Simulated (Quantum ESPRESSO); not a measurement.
# Gd2O3 (P-3m1): zone-centre phonons, part 3 of 4

Aim: the zone-centre modes of Gd2O3 (P-3m1).

Quantum ESPRESSO 7.5; DFT PBEsol, scalar-relativistic, plane waves, PseudoDojo norm-conserving, 4f in core pseudopotentials.

So far. Step 5 (Linear response at Γ): The acoustic modes at Γ come out as far as 11.2 cm⁻¹ from zero, where they should vanish, a sizeable error of basis and grid or of the response kernel of this functional; the Born charges miss their sum rule by 5.7e-4 e, which is good. Step 6 (Modes with the sum rule): The rule also moves an optical mode by 2.3 cm⁻¹.

## (7) A frozen mode

The atoms are moved along one mode, by 0.015 Å at most in any Cartesian component, and the restoring forces give its frequency without the response code: a check of the response kernel of this functional.

Contents of frozen.in:

```
&CONTROL
  calculation = 'scf'
  prefix      = 'x'
  outdir      = './tmp'
  pseudo_dir  = './pseudo'
  tprnfor     = .true.
/
&SYSTEM
  ibrav       = 4
  celldm(1)   = 6.95676931
  celldm(3)   = 1.57833065
  nat         = 5
  ntyp        = 2
  ecutwfc     = 84.0
  input_dft   = 'pbesol'
  occupations = 'fixed'
  nbnd        = 22
/
&ELECTRONS
  conv_thr         = 1.0d-11
  mixing_beta      = 0.7
  electron_maxstep = 100
/
ATOMIC_SPECIES
 Gd    157.2500  Gd.upf
 O      15.9990  O.upf
ATOMIC_POSITIONS crystal
 Gd     0.666848181   0.333272160   0.750893436
 Gd     0.333151819   0.666727840   0.249106564
 O      0.000000000   0.000000000   0.000000000
 O      0.670153737   0.332158320   0.354765576
 O      0.329846263   0.667841680   0.645234424
K_POINTS automatic
 9 9 4 0 0 0
```

Command:

```sh
OMP_NUM_THREADS=1 mpirun -n 4 pw.x -nk 4 -in frozen.in > frozen.out
```

The program printed:

```text
[banners, grids, parts of the stress and lines that vanish by symmetry left out]
[banner, memory and clock lines left out]
Program PWSCF v.7.5

     IMPORTANT: XC functional enforced from input :
     Exchange-correlation= PBESOL
                           (   1   4  10   8   0   0   0)
     Any further DFT definition will be discarded
     Please, verify this is what you really want

     G-vector sticks info

     bravais-lattice index     =            4
     lattice parameter (alat)  =       6.9568  a.u.
     unit-cell volume          =     460.2051 (a.u.)^3
     number of atoms/cell      =            5
     number of atomic types    =            2
     number of electrons       =        40.00
     number of Kohn-Sham states=           22
     kinetic-energy cutoff     =      84.0000  Ry
     charge density cutoff     =     336.0000  Ry
     scf convergence threshold =      1.0E-11
     mixing beta               =       0.7000
     number of iterations used =            8  plain     mixing
     Exchange-correlation= PBESOL
                           (   1   4  10   8   0   0   0)

     celldm(1)=   6.956769  celldm(2)=   0.000000  celldm(3)=   1.578331
     celldm(4)=   0.000000  celldm(5)=   0.000000  celldm(6)=   0.000000

     crystal axes: (cart. coord. in units of alat)
               a(1) = (   1.000000   0.000000   0.000000 )
               a(2) = (  -0.500000   0.866025   0.000000 )
               a(3) = (   0.000000   0.000000   1.578331 )

     reciprocal axes: (cart. coord. in units 2 pi/alat)
               b(1) = (  1.000000  0.577350 -0.000000 )
               b(2) = (  0.000000  1.154701  0.000000 )
               b(3) = (  0.000000 -0.000000  0.633581 )

     PseudoPot. # 1 for Gd read from file:
     ./pseudo/Gd.upf
     Pseudo is Norm-conserving + core correction, Zval = 11.0
     Using radial grid of 1776 points,  7 beta functions with:
                l(1) =   0
                l(2) =   0
                l(3) =   1
                l(4) =   1
                l(5) =   2
                l(6) =   2
                l(7) =   3

     PseudoPot. # 2 for O  read from file:
     ./pseudo/O.upf
     Pseudo is Norm-conserving + core correction, Zval =  6.0
     Using radial grid of  936 points,  5 beta functions with:
                l(1) =   0
                l(2) =   0
                l(3) =   1
                l(4) =   1
                l(5) =   2

     atomic species   valence    mass     pseudopotential
     Gd               11.00   157.25000     Gd( 1.00)
     O                 6.00    15.99900     O ( 1.00)

      2 Sym. Ops., with inversion, found

   Cartesian axes

     site n.     atom                  positions (alat units)
         1        Gd     tau(   1) = (   0.5002121   0.2886222   1.1851581  )
         2        Gd     tau(   2) = (  -0.0002121   0.5774032   0.3931725  )
         3        O      tau(   3) = (   0.0000000   0.0000000   0.0000000  )
         4        O      tau(   4) = (   0.5040746   0.2876575   0.5599374  )
         5        O      tau(   5) = (  -0.0040746   0.5783679   1.0183933  )

     number of k points=   163

     Number of k-points >= 100: set verbosity='high' to print them.

     Dense  grid:    47843 G-vectors     FFT dimensions: (  45,  45,  72)

     Initial potential from superposition of free atoms

     starting charge      39.9908, renormalised to      40.0000
     Starting wfcs are   32 randomized atomic wfcs

     per-process dynamical memory:   121.7 Mb

     Self-consistent Calculation

     iteration #  1     ecut=    84.00 Ry     beta= 0.70
     Davidson diagonalization with overlap
     ethr =  1.00E-02,  avg # of iterations =  2.0

     total energy              =    -264.94798676 Ry
     estimated scf accuracy    <       1.57841337 Ry

     iteration #  2     ecut=    84.00 Ry     beta= 0.70
     Davidson diagonalization with overlap
     ethr =  3.95E-03,  avg # of iterations =  4.0

     total energy              =    -265.30350753 Ry
     estimated scf accuracy    <       2.72367099 Ry

     iteration #  3     ecut=    84.00 Ry     beta= 0.70
     Davidson diagonalization with overlap
     ethr =  3.95E-03,  avg # of iterations =  2.1

     total energy              =    -265.59686262 Ry
     estimated scf accuracy    <       0.16305458 Ry

     iteration #  4     ecut=    84.00 Ry     beta= 0.70
     Davidson diagonalization with overlap
     ethr =  4.08E-04,  avg # of iterations =  6.2

     total energy              =    -265.80076327 Ry
     estimated scf accuracy    <       0.12012294 Ry

     iteration #  5     ecut=    84.00 Ry     beta= 0.70
     Davidson diagonalization with overlap
     ethr =  3.00E-04,  avg # of iterations =  1.5

     total energy              =    -265.78944892 Ry
     estimated scf accuracy    <       0.06179386 Ry

     iteration #  6     ecut=    84.00 Ry     beta= 0.70
     Davidson diagonalization with overlap
     ethr =  1.54E-04,  avg # of iterations =  1.8

     total energy              =    -265.79449682 Ry
     estimated scf accuracy    <       0.02312934 Ry

     iteration #  7     ecut=    84.00 Ry     beta= 0.70
     Davidson diagonalization with overlap
     ethr =  5.78E-05,  avg # of iterations =  1.8

     total energy              =    -265.78463944 Ry
     estimated scf accuracy    <       0.02742316 Ry

     iteration #  8     ecut=    84.00 Ry     beta= 0.70
     Davidson diagonalization with overlap
     ethr =  5.78E-05,  avg # of iterations =  2.2

     total energy              =    -265.78515395 Ry
     estimated scf accuracy    <       0.00369666 Ry

     iteration #  9     ecut=    84.00 Ry     beta= 0.70
     Davidson diagonalization with overlap
     c_bands:  1 eigenvalues not converged
     ethr =  9.24E-06,  avg # of iterations =  8.6

     total energy              =    -265.79118516 Ry
     estimated scf accuracy    <       0.03183614 Ry

     iteration # 10     ecut=    84.00 Ry     beta= 0.70
     Davidson diagonalization with overlap
     ethr =  9.24E-06,  avg # of iterations =  2.5

     total energy              =    -265.78825105 Ry
     estimated scf accuracy    <       0.01185496 Ry

     iteration # 11     ecut=    84.00 Ry     beta= 0.70
     Davidson diagonalization with overlap
     ethr =  9.24E-06,  avg # of iterations =  5.0

     total energy              =    -265.79008550 Ry
     estimated scf accuracy    <       0.00029708 Ry

     iteration # 12     ecut=    84.00 Ry     beta= 0.70
     Davidson diagonalization with overlap
     ethr =  7.43E-07,  avg # of iterations =  6.3

     total energy              =    -265.79050762 Ry
     estimated scf accuracy    <       0.00059563 Ry

     iteration # 13     ecut=    84.00 Ry     beta= 0.70
     Davidson diagonalization with overlap
     ethr =  7.43E-07,  avg # of iterations =  1.2

     total energy              =    -265.79035109 Ry
     estimated scf accuracy    <       0.00056169 Ry

     iteration # 14     ecut=    84.00 Ry     beta= 0.70
     Davidson diagonalization with overlap
     ethr =  7.43E-07,  avg # of iterations =  2.1

     total energy              =    -265.79036928 Ry
     estimated scf accuracy    <       0.00017029 Ry

[...]
total energy              =    -265.79036259 Ry
[...]
iteration # 24     ecut=    84.00 Ry     beta= 0.70
     Davidson diagonalization with overlap
     ethr =  5.03E-11,  avg # of iterations =  5.3

     total energy              =    -265.79036261 Ry
     estimated scf accuracy    <          7.5E-09 Ry

     iteration # 25     ecut=    84.00 Ry     beta= 0.70
     Davidson diagonalization with overlap
     ethr =  1.86E-11,  avg # of iterations =  2.9

     total energy              =    -265.79036261 Ry
     estimated scf accuracy    <          1.0E-09 Ry

     iteration # 26     ecut=    84.00 Ry     beta= 0.70
     Davidson diagonalization with overlap
     ethr =  2.52E-12,  avg # of iterations =  5.3

     total energy              =    -265.79036261 Ry
     estimated scf accuracy    <          7.8E-09 Ry

     iteration # 27     ecut=    84.00 Ry     beta= 0.70
     Davidson diagonalization with overlap
     ethr =  2.52E-12,  avg # of iterations =  4.5

     total energy              =    -265.79036261 Ry
     estimated scf accuracy    <          1.4E-09 Ry

     iteration # 28     ecut=    84.00 Ry     beta= 0.70
     Davidson diagonalization with overlap
     ethr =  2.52E-12,  avg # of iterations =  4.6

     total energy              =    -265.79036261 Ry
     estimated scf accuracy    <          7.7E-11 Ry

     iteration # 29     ecut=    84.00 Ry     beta= 0.70
     Davidson diagonalization with overlap
     ethr =  1.93E-13,  avg # of iterations =  3.4

     total energy              =    -265.79036261 Ry
     estimated scf accuracy    <          7.1E-11 Ry

     iteration # 30     ecut=    84.00 Ry     beta= 0.70
     Davidson diagonalization with overlap
     ethr =  1.77E-13,  avg # of iterations =  2.2

     End of self-consistent calculation

     Number of k-points >= 100: set verbosity='high' to print the bands.

     highest occupied, lowest unoccupied level (ev):    10.3534   14.3830

!    total energy              =    -265.79036261 Ry
     estimated scf accuracy    <          7.9E-12 Ry

     The total energy is the sum of the following terms:
     one-electron contribution =     -32.95725303 Ry
     hartree contribution      =      41.09169802 Ry
     xc contribution           =     -66.11556364 Ry
     ewald contribution        =    -207.80924397 Ry

     convergence has been achieved in  30 iterations

     Forces acting on atoms (cartesian axes, Ry/au):

     atom    1 type  1   force =    -0.00421273    0.00095861    0.00010913
     atom    2 type  1   force =     0.00421273   -0.00095861   -0.00010913
     atom    3 type  2   force =     0.00000000    0.00000000    0.00000000
     atom    4 type  2   force =    -0.00825266    0.00191701    0.00003107
     atom    5 type  2   force =     0.00825266   -0.00191701   -0.00003107

     Total force =     0.013451     Total SCF correction =     0.000000

     XML data file, charge density, pseudopotentials, collected wavefunctions
```

Run time: 6 min. Hardware: 4 MPI ranks of Arm Neoverse V1, shared host; 24 min of CPU time.

Numbers from this step:

- gap on the k-mesh: 4.030 eV
- frequency from the forces: 489.3 cm⁻¹
- frequency from linear response: 492.9 cm⁻¹

The forces give 489.3 cm⁻¹ against 492.9 cm⁻¹ from linear response after the sum rule.

(Part 3 of 4 ends here.)

[Host names and launcher messages were left out of these logs when they were recorded.]

[Logs are printed without paths, hosts, clocks, repeated set-up lines and the standing remarks that a program may print on its own settings, such as how far it seeks lower states.]

[Hosts, paths, dates, database ids (printed as entryN), source tags and the programs' standing remarks are cut or masked in the printed files.]
